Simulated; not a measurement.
# Angle-resolved view of bilayer InSe, part 2 of 2

Aim: the bands that angle-resolved photoemission would see on bilayer InSe, and the vacuum level. Spin–orbit coupling is left out of the bands unless a step names it.

What experiments report for this system:
- Band energy, 2L, depth of valence band inversion: VBM above the upper valence band at Gamma: 30 meV (micro-ARPES; exfoliated bilayer under graphene; 100 K; Graphene-covered bilayer; inversion depth comparable to its uncertainty). “Indirect to direct gap crossover in two-dimensional InSe revealed by ARPES”, 2019, arxiv:1901.06943.

DFT, PBEsol, plane-wave PAW, default files, scalar-relativistic.

So far, gap on the k-mesh (eV): step 2 (relaxation) 1.01.

## 3. Bands by layer (continued)

Sums over each group's atoms; left-over states aren't shared out by site. Site centres, by row:

```tsv
group	element	shell	occupied states	centre of occupied part (eV)	centre up to the window's top (eV)
layer 1	Se	4s	1.745	-11.66	-10.23
layer 1	Se	4p	4.428	-2.587	-1.359
layer 2	In	5s	1.124	-5.592	-2.223
layer 2	In	5p	1.65	-4.404	0.4993
layer 2	In	4d	9.985	-14.01	-13.99
layer 3	In	5s	1.13	-5.588	-2.294
layer 3	In	5p	1.685	-4.418	0.4715
layer 3	In	4d	9.985	-14.03	-14.01
middle	Se	4s	3.5	-11.66	-10.29
middle	Se	4p	8.814	-2.742	-1.464
other layers	In	5s	2.254	-5.579	-2.234
other layers	In	5p	3.333	-4.387	0.4934
other layers	In	4d	19.97	-14.01	-13.99
other layers	Se	4s	1.745	-11.65	-10.22
other layers	Se	4p	4.428	-2.58	-1.347
```

The spectra weight each projected shell by its atomic cross section (Dirac–Hartree–Slater) and angular factor, for unpolarised light with the analyser at 54.7° from the beam. Broadening, on top of any smearing of the DOS itself: a Gaussian of 0.1 eV and a Lorentzian of 0.1 eV plus 0.08 times the binding energy (full widths), Fermi edge at 300 K. Each atom is damped by exp[−depth/(λ cos θ)], θ = 30° from the normal, λ from the universal curve. Curves are cut 10 eV under the photon energy, above any shell that the free atom's threshold puts out of reach, or at the lower edge of the window: 10.8 eV at 21.2 eV, 16.4 eV at 100 eV, 16.4 eV at 1486.7 eV, 16.4 eV at 2150 eV and 16.4 eV at 9251.7 eV. Dipole terms alone, which is rough above 3 keV; no background, satellites or final-state effects.

How the area divides among the shells (%):

```tsv
shell	21.2 eV	100 eV	1486.7 eV	2150 eV	9251.7 eV
Se 4s	0.0	7.8	5.2	6.9	25.3
Se 4p	94.8	8.3	8.5	9.5	13.1
In 5s	0.1	1.8	1.5	2.1	9.7
In 5p	5.1	0.8	1.1	1.4	3.4
In 4d	0.0	81.3	83.8	80.0	48.6
```

Cross sections used, in Mb an electron:

```tsv
shell	21.2 eV	100 eV	1486.7 eV	2150 eV	9251.7 eV
Se 4s	-	0.065	0.0011	5.4e-4	2.4e-5
Se 4p	2.0	0.027	6.9e-4	2.9e-4	4.9e-6
In 5s	0.0079	0.026	5.0e-4	2.6e-4	1.4e-5
In 5p	0.37	0.0074	2.4e-4	1.2e-4	3.4e-6
In 4d	-	0.13	0.0031	0.0011	8.1e-6
```

Regions along c: top from 18.4 to 25.0 Å, middle from 11.8 to 17.0 Å.

States with weight above 0.08 nearest the zero at K of the zone, within the window kept, -6.2 to 4.9 eV (levels that the program groups as degenerate share a row):

```tsv
E (eV)	weight, total	weight, top	weight, middle
-2.38	1.00	0.07	0.54
-2.17	1.00	0.52	0.35
-1.87	1.00	0.07	0.11
-1.70	1.00	0.48	0.44
-1.53	1.00	0.00	0.23
-1.27	1.00	0.37	0.37
2.02	1.00	0.41	0.24
2.14	1.00	0.01	0.20
2.84	1.00	0.45	0.31
2.88	1.00	0.10	0.29
```

States with weight above 0.08 nearest the zero at Γ of the zone, within the window kept, -6.2 to 4.9 eV (levels that the program groups as degenerate share a row):

```tsv
E (eV)	weight, total	weight, top	weight, middle
-1.11	2.00	0.02	1.87
-0.90	1.00	0.21	0.39
-0.86	2.00	0.96	0.38
-0.83	2.00	0.84	0.05
-0.76	2.00	0.17	1.50
-0.04	1.00	0.33	0.30
1.01	1.00	0.26	0.37
1.82	1.00	0.36	0.27
2.40	1.00	0.19	0.38
2.51	1.00	0.14	0.74
```

States with weight above 0.08 nearest the zero at M of the zone, within the window kept, -6.2 to 4.9 eV (levels that the program groups as degenerate share a row):

```tsv
E (eV)	weight, total	weight, top	weight, middle
-2.18	1.00	0.53	0.34
-2.00	1.00	0.05	0.35
-1.93	1.00	0.44	0.17
-1.86	1.00	0.44	0.06
-1.66	1.00	0.09	0.74
-1.37	1.00	0.44	0.29
-1.24	1.00	0.10	0.30
1.61	1.00	0.21	0.42
1.70	1.00	0.21	0.31
2.10	1.00	0.43	0.18
```

The largest force component on a free atom is 0.066 eV/Å. The relaxation held a dispersion term that this run leaves out, so the two needn't agree; the term doesn't enter the levels.

## 4. Field of 0.05 V/Å

A field of 0.05 V/Å is put across the sheets, as a gate would, with the atoms held; the dipole correction keeps the images out.

The input, input.yaml:

```yaml
crystal:
  lattice:
    - [3.9999999999, 0.0, 0.0]
    - [-2.0, 3.4641016151, 0.0]
    - [0.0, 0.0, 28.797712]
  atoms:
    - { symbol: Se, position: [0.0, 0.0, 0.73093552] }
    - { symbol: In, position: [0.3333333333, 0.6666666667, 0.6867975767] }
    - { symbol: In, position: [0.3333333333, 0.6666666667, 0.5911681013] }
    - { symbol: Se, position: [0.0, 0.0, 0.5471802371] }
    - { symbol: Se, position: [0.3333333333, 0.6666666667, 0.4528230819] }
    - { symbol: In, position: [0.6666666667, 0.3333333333, 0.4088979102] }
    - { symbol: In, position: [0.6666666667, 0.3333333333, 0.3132875802] }
    - { symbol: Se, position: [0.3333333333, 0.6666666667, 0.2691444545] }
kpoints:
  mp_grid: { grid: [6, 6, 1] }
  band_path:
    path:
      - [0.3333333333333, 0.3333333333333, 0.0]
      - [0.0, 0.0, 0.0]
      - [0.5, 0.0, 0.0]
      - [0.3333333333333, 0.3333333333333, 0.0]
    npoints: 16
scf:
  occupations: { method: fermi_dirac, width: 0.02 }
  n_extra_bands: 13
hamiltonian:
  xc: pbesol
  pseudopotentials: { kind: paw }
output:
  forces: true
  write_potential: true
  volumetric_format: []
  fatbands: true
efield:
  axis: 3
  dipole_correction: true
  amplitude: 0.05
```

Command:

```sh
$ dft run input.yaml --threads 4 --pin off --max-ram 11264MiB --backend cpu --events-out ev --progress --plain --runs-dir out
```

It took 56 s on 4 threads of Arm Neoverse V1, shared host; peak memory 1.3 GiB.

This step gave:

```
free energy                         : -43802.2330 eV
Fermi energy                        : 2.176 eV
gap on the k-mesh                   : 1.007 eV
gap on the path                     : 0.9481 eV
least direct gap on the path        : 1.051 eV
valence top on path                 : 0.059 eV
dipole of the cell along the normal : 0.056 e*A
```

Electronic bands along the path, in eV, zero at the valence-band maximum; v1 is the highest filled band, c1 the lowest empty one:

```tsv
point	v4	v3	v2	v1	c1	c2	c3	c4
K	-1.89	-1.68	-1.55	-1.26	2.03	2.12	2.85	2.87
halfway	-1.79	-1.60	-0.54	-0.41	2.62	2.81	2.88	2.98
Γ	-0.82	-0.76	-0.76	-0.04	1.01	1.82	2.39	2.52
halfway	-1.39	-1.24	-0.56	-0.29	2.24	2.38	2.49	2.76
M	-1.85	-1.66	-1.36	-1.24	1.61	1.70	2.11	2.29
halfway	-1.94	-1.75	-1.30	-1.24	2.10	2.25	2.47	2.71
K	-1.89	-1.68	-1.55	-1.26	2.03	2.12	2.85	2.87
```

Of the projections kept (layer 1, layer 2, layer 3, middle, remaining atoms, not projected), the largest for each band there; the rest of the weight can lie on other orbitals:

```tsv
point	v4	v3	v2	v1	c1	c2	c3	c4
K	remaining atoms 0.75	layer 1 0.45	remaining atoms 0.82	middle 0.33	layer 3 0.27	remaining atoms 0.71	layer 2 0.28	remaining atoms 0.69
Γ	layer 1 0.68	middle 0.69	middle 0.69	remaining atoms 0.33	remaining atoms 0.45	remaining atoms 0.31	remaining atoms 0.63	layer 3 0.38
M	layer 1 0.51	middle 0.63	layer 1 0.26	remaining atoms 0.48	remaining atoms 0.34	remaining atoms 0.48	remaining atoms 0.28	remaining atoms 0.41
K	remaining atoms 0.75	layer 1 0.45	remaining atoms 0.82	middle 0.33	layer 3 0.27	remaining atoms 0.71	layer 2 0.28	remaining atoms 0.69
```

The two runs compared:

```tsv
quantity	this run	base run	difference
gap on the path (eV)	0.9481	0.95060	-0.00250
gap on the k-mesh (eV)	1.0071	1.0096	-0.00249
```

On this path the gap is indirect, 0.95 eV, with the valence top between K and Γ and the conduction bottom at Γ. The least direct gap is 1.05 eV.

## 5. Field of 0.1 V/Å

A field of 0.1 V/Å is put across the sheets, as a gate would, with the atoms held; the dipole correction keeps the images out.

input.yaml, as its differences from that of step 4:

```diff
@@ -37,2 +37,2 @@
   dipole_correction: true
-  amplitude: 0.05
+  amplitude: 0.1
```

Elapsed: 56 s, on 4 threads; peak memory 1.3 GiB; 3.7 min of CPU time.

Numbers from this step:

```
free energy                         : -43802.2372 eV
Fermi energy                        : 2.175 eV
gap on the k-mesh                   : 1.003 eV
gap on the path                     : 0.9438 eV
least direct gap on the path        : 1.046 eV
valence top on path                 : 0.0592 eV
dipole of the cell along the normal : 0.111 e*A
```

The electronic bands at the labelled points (eV, zero at the valence-band maximum; v1 is the highest filled band, c1 the lowest empty one):

```tsv
point	v4	v3	v2	v1	c1	c2	c3	c4
K	-1.91	-1.66	-1.57	-1.25	2.04	2.10	2.85	2.87
halfway	-1.79	-1.61	-0.54	-0.41	2.62	2.82	2.87	2.99
Γ	-0.81	-0.75	-0.75	-0.04	1.00	1.83	2.38	2.52
halfway	-1.38	-1.24	-0.56	-0.29	2.24	2.37	2.50	2.76
M	-1.84	-1.66	-1.35	-1.25	1.61	1.69	2.11	2.29
halfway	-1.93	-1.76	-1.30	-1.23	2.10	2.27	2.45	2.71
K	-1.91	-1.66	-1.57	-1.25	2.04	2.10	2.85	2.87
```

Of the projections kept (layer 1, layer 2, layer 3, middle, remaining atoms, not projected), the largest for each band there; the rest of the weight can lie on other orbitals:

```tsv
point	v4	v3	v2	v1	c1	c2	c3	c4
K	remaining atoms 0.74	layer 1 0.47	remaining atoms 0.82	middle 0.32	layer 3 0.27	remaining atoms 0.71	remaining atoms 0.68	layer 2 0.28
Γ	layer 1 0.55	middle 0.55	middle 0.55	remaining atoms 0.33	remaining atoms 0.45	remaining atoms 0.31	remaining atoms 0.66	layer 3 0.40
M	layer 1 0.57	middle 0.62	middle 0.27	remaining atoms 0.40	remaining atoms 0.36	remaining atoms 0.51	layer 2 0.27	remaining atoms 0.38
K	remaining atoms 0.74	layer 1 0.47	remaining atoms 0.82	middle 0.32	layer 3 0.27	remaining atoms 0.71	remaining atoms 0.68	layer 2 0.28
```

Side by side:

```tsv
quantity	this run	base run	difference
gap on the path (eV)	0.9438	0.95060	-0.00680
gap on the k-mesh (eV)	1.0030	1.0096	-0.00658
```

For the gap on the k-mesh, step 4 gave 1.01 eV; this run, with field along the normal (V/Å) 0.1, gives 1.00 eV.

## 6. Field of 0.2 V/Å

A field of 0.2 V/Å is put across the sheets, as a gate would, with the atoms held; the dipole correction keeps the images out.

input.yaml, as its differences from that of step 5:

```diff
@@ -37,2 +37,2 @@
   dipole_correction: true
-  amplitude: 0.1
+  amplitude: 0.2
```

Run time: 56 s. Hardware: 4 threads; peak memory 1.3 GiB.

This step gave:

- free energy: -43802.2538 eV
- Fermi energy: 2.174 eV
- gap on the k-mesh: 0.9901 eV
- gap on the path: 0.9313 eV
- least direct gap on the path: 1.035 eV
- valence top on path: 0.0588 eV
- dipole of the cell along the normal: 0.222 e*A

Electronic bands along the path, in eV, zero at the valence-band maximum; v1 is the highest filled band, c1 the lowest empty one:

```tsv
point	v4	v3	v2	v1	c1	c2	c3	c4
K	-1.96	-1.63	-1.61	-1.24	2.06	2.06	2.82	2.89
halfway	-1.77	-1.61	-0.57	-0.39	2.59	2.82	2.84	3.01
Γ	-0.80	-0.72	-0.72	-0.04	0.99	1.82	2.35	2.54
halfway	-1.35	-1.23	-0.58	-0.29	2.23	2.33	2.51	2.77
M	-1.82	-1.66	-1.36	-1.25	1.60	1.67	2.12	2.28
halfway	-1.93	-1.77	-1.31	-1.22	2.07	2.29	2.42	2.73
K	-1.96	-1.63	-1.61	-1.24	2.06	2.06	2.82	2.89
```

Of the projections kept (layer 1, layer 2, layer 3, middle, remaining atoms, not projected), the largest for each band there; the rest of the weight can lie on other orbitals:

```tsv
point	v4	v3	v2	v1	c1	c2	c3	c4
K	remaining atoms 0.71	layer 1 0.50	remaining atoms 0.82	middle 0.31	remaining atoms 0.72	layer 3 0.27	remaining atoms 0.66	layer 2 0.27
Γ	middle 0.66	layer 1 0.68	layer 1 0.68	remaining atoms 0.32	remaining atoms 0.46	remaining atoms 0.32	remaining atoms 0.67	layer 3 0.42
M	layer 1 0.53	middle 0.55	remaining atoms 0.42	middle 0.24	remaining atoms 0.41	remaining atoms 0.56	layer 2 0.27	remaining atoms 0.33
K	remaining atoms 0.71	layer 1 0.50	remaining atoms 0.82	middle 0.31	remaining atoms 0.72	layer 3 0.27	remaining atoms 0.66	layer 2 0.27
```

Side by side:

```tsv
quantity	this run	base run	difference
gap on the path (eV)	0.9313	0.95060	-0.0193
gap on the k-mesh (eV)	0.99010	1.0096	-0.0195
```

Between step 4 and this run (field along the normal (V/Å) 0.2) the value for the gap on the k-mesh moves from 1.01 eV to 0.990 eV.

## 7. Field of 0.3 V/Å

A field of 0.3 V/Å is put across the sheets, as a gate would, with the atoms held; the dipole correction keeps the images out.

input.yaml, as its differences from that of step 6:

```diff
@@ -37,2 +37,2 @@
   dipole_correction: true
-  amplitude: 0.2
+  amplitude: 0.3
```

The job ended after 56 s (4 threads; peak memory 1.3 GiB).

This step gave:

| Property | Result |
| --- | --- |
| free energy | -43802.2815 eV |
| gap on the k-mesh | 0.9714 eV |
| gap on the path | 0.9142 eV |
| least direct gap on the path | 1.021 eV |
| valence top on path | 0.0572 eV |
| dipole of the cell along the normal | 0.333 e*A |

Electronic bands along the path, in eV, zero at the valence-band maximum; v1 is the highest filled band, c1 the lowest empty one:

```tsv
point	v4	v3	v2	v1	c1	c2	c3	c4
K	-2.01	-1.66	-1.60	-1.22	2.01	2.08	2.78	2.91
halfway	-1.74	-1.61	-0.61	-0.38	2.56	2.77	2.86	3.03
Γ	-0.79	-0.69	-0.69	-0.05	0.97	1.82	2.32	2.55
halfway	-1.33	-1.21	-0.60	-0.28	2.20	2.29	2.53	2.78
M	-1.80	-1.64	-1.38	-1.23	1.58	1.64	2.13	2.27
halfway	-1.94	-1.77	-1.34	-1.20	2.03	2.31	2.38	2.74
K	-2.01	-1.66	-1.60	-1.22	2.01	2.08	2.78	2.91
```

Of the projections kept (layer 1, layer 2, layer 3, middle, remaining atoms, not projected), the largest for each band there; the rest of the weight can lie on other orbitals:

```tsv
point	v4	v3	v2	v1	c1	c2	c3	c4
K	remaining atoms 0.68	remaining atoms 0.82	layer 1 0.54	middle 0.29	remaining atoms 0.72	layer 3 0.27	remaining atoms 0.64	layer 2 0.26
Γ	middle 0.79	layer 1 0.81	layer 1 0.81	remaining atoms 0.32	remaining atoms 0.46	remaining atoms 0.33	remaining atoms 0.66	layer 3 0.42
M	layer 1 0.42	middle 0.44	remaining atoms 0.50	layer 1 0.23	remaining atoms 0.46	remaining atoms 0.58	layer 2 0.25	remaining atoms 0.27
K	remaining atoms 0.68	remaining atoms 0.82	layer 1 0.54	middle 0.29	remaining atoms 0.72	layer 3 0.27	remaining atoms 0.64	layer 2 0.26
```

The two runs compared:

```tsv
quantity	this run	base run	difference
gap on the path (eV)	0.9142	0.95060	-0.0364
gap on the k-mesh (eV)	0.97141	1.0096	-0.0382
```

The two runs differ clearly in the gap on the path: 0.914 eV against 0.951 eV.

## 8. Field of 0.4 V/Å

A field of 0.4 V/Å is put across the sheets, as a gate would, with the atoms held; the dipole correction keeps the images out.

input.yaml, as its differences from that of step 7:

```diff
@@ -37,2 +37,2 @@
   dipole_correction: true
-  amplitude: 0.3
+  amplitude: 0.4
```

Run time: 52 s. Hardware: 4 threads; peak memory 1.3 GiB.

This step gave:

- free energy: -43802.3203 eV
- gap on the k-mesh: 0.9476 eV
- gap on the path: 0.8929 eV
- least direct gap on the path: 1.005 eV
- valence top on path: 0.0548 eV
- dipole of the cell along the normal: 0.444 e*A

The electronic bands at the labelled points (eV, zero at the valence-band maximum; v1 is the highest filled band, c1 the lowest empty one):

```tsv
point	v4	v3	v2	v1	c1	c2	c3	c4
K	-2.07	-1.72	-1.57	-1.21	1.96	2.09	2.74	2.92
halfway	-1.72	-1.61	-0.65	-0.36	2.51	2.72	2.88	3.04
Γ	-0.80	-0.65	-0.65	-0.06	0.95	1.81	2.29	2.57
halfway	-1.32	-1.19	-0.64	-0.27	2.16	2.24	2.55	2.78
M	-1.79	-1.62	-1.41	-1.22	1.56	1.60	2.14	2.27
halfway	-1.97	-1.77	-1.37	-1.18	1.99	2.31	2.35	2.74
K	-2.07	-1.72	-1.57	-1.21	1.96	2.09	2.74	2.92
```

Of the projections kept (layer 1, layer 2, layer 3, middle, remaining atoms, not projected), the largest for each band there; the rest of the weight can lie on other orbitals:

```tsv
point	v4	v3	v2	v1	c1	c2	c3	c4
K	middle 0.48	remaining atoms 0.82	layer 1 0.57	layer 2 0.28	remaining atoms 0.72	layer 3 0.26	remaining atoms 0.62	layer 2 0.25
Γ	middle 0.84	layer 1 0.86	layer 1 0.86	remaining atoms 0.32	remaining atoms 0.47	remaining atoms 0.34	remaining atoms 0.63	layer 3 0.42
M	middle 0.44	layer 1 0.48	remaining atoms 0.51	layer 1 0.27	remaining atoms 0.54	remaining atoms 0.57	layer 2 0.22	layer 2 0.24
K	middle 0.48	remaining atoms 0.82	layer 1 0.57	layer 2 0.28	remaining atoms 0.72	layer 3 0.26	remaining atoms 0.62	layer 2 0.25
```

The two runs compared:

```tsv
quantity	this run	base run	difference
gap on the path (eV)	0.8929	0.95060	-0.0577
gap on the k-mesh (eV)	0.94764	1.0096	-0.0620
```

One result that differs is the gap on the k-mesh, 0.948 eV against 1.01 eV.

## 9. Summary of results

```
ionisation potential          : 5.54 eV
electron affinity (Kohn–Sham) : 4.59 eV
```

**Reading.** The valence top of bilayer InSe lies 5.54 eV below the vacuum and the lowest empty level 4.59 eV. The gap on the path is indirect, from a point between K and Γ to Γ. At 21.2 eV the valence spectrum has its highest listed peaks within 10.4 eV at 1.2 eV (Se 4p), 1.7 eV (Se 4p) and 2.0 eV (Se 4p). At 1486.7 eV the valence spectrum has its highest listed peaks within 13 eV at 1.7 eV (Se 4p) and 2.0 eV (Se 4p), and the deeper In 4d line at 14.1 eV is higher still (without the spin–orbit splitting that a measurement shows). The shell named is the one with most of the intensity, cross sections included, not always the one with most states there. In the main run, from 1486.7 eV towards hard X-rays the Se 4s share grows by 20 points, as its cross section falls more slowly with photon energy than those of the shells it gains on. With a field of 0.4 V/Å along the normal, the gap on the path moves from 0.95 to 0.89 eV. No difference from the measured values is worked out, since they weren't matched one to one with these outputs. The in-plane lattice is the parent's, not this functional's own, and band edges are sensitive to such strain. Where the k-mesh misses a band edge that the path finds, ionisation potential and affinity are moved to the path's edges (step: bands). Semilocal functionals put filled localised shells such as In 4d too near the top of the filled states. Spin–orbit coupling is left out, which matters for the heavy atoms here. The affinity uses the Kohn–Sham gap, which is too small, so the true affinity is lower and the true ionisation potential usually higher.

[Logs are printed without paths, hosts, clocks, repeated set-up lines and the standing remarks that a program may print on its own settings, such as how far it seeks lower states.]

[Hosts, paths, dates, database ids (printed as entryN), source tags and the programs' standing remarks are cut or masked in the printed files.]

[Maps of the electrostatic potential energy from the program leave out the sawtooth potential of an applied field or a dipole correction, so their vacuum need not be flat; work functions include it.]
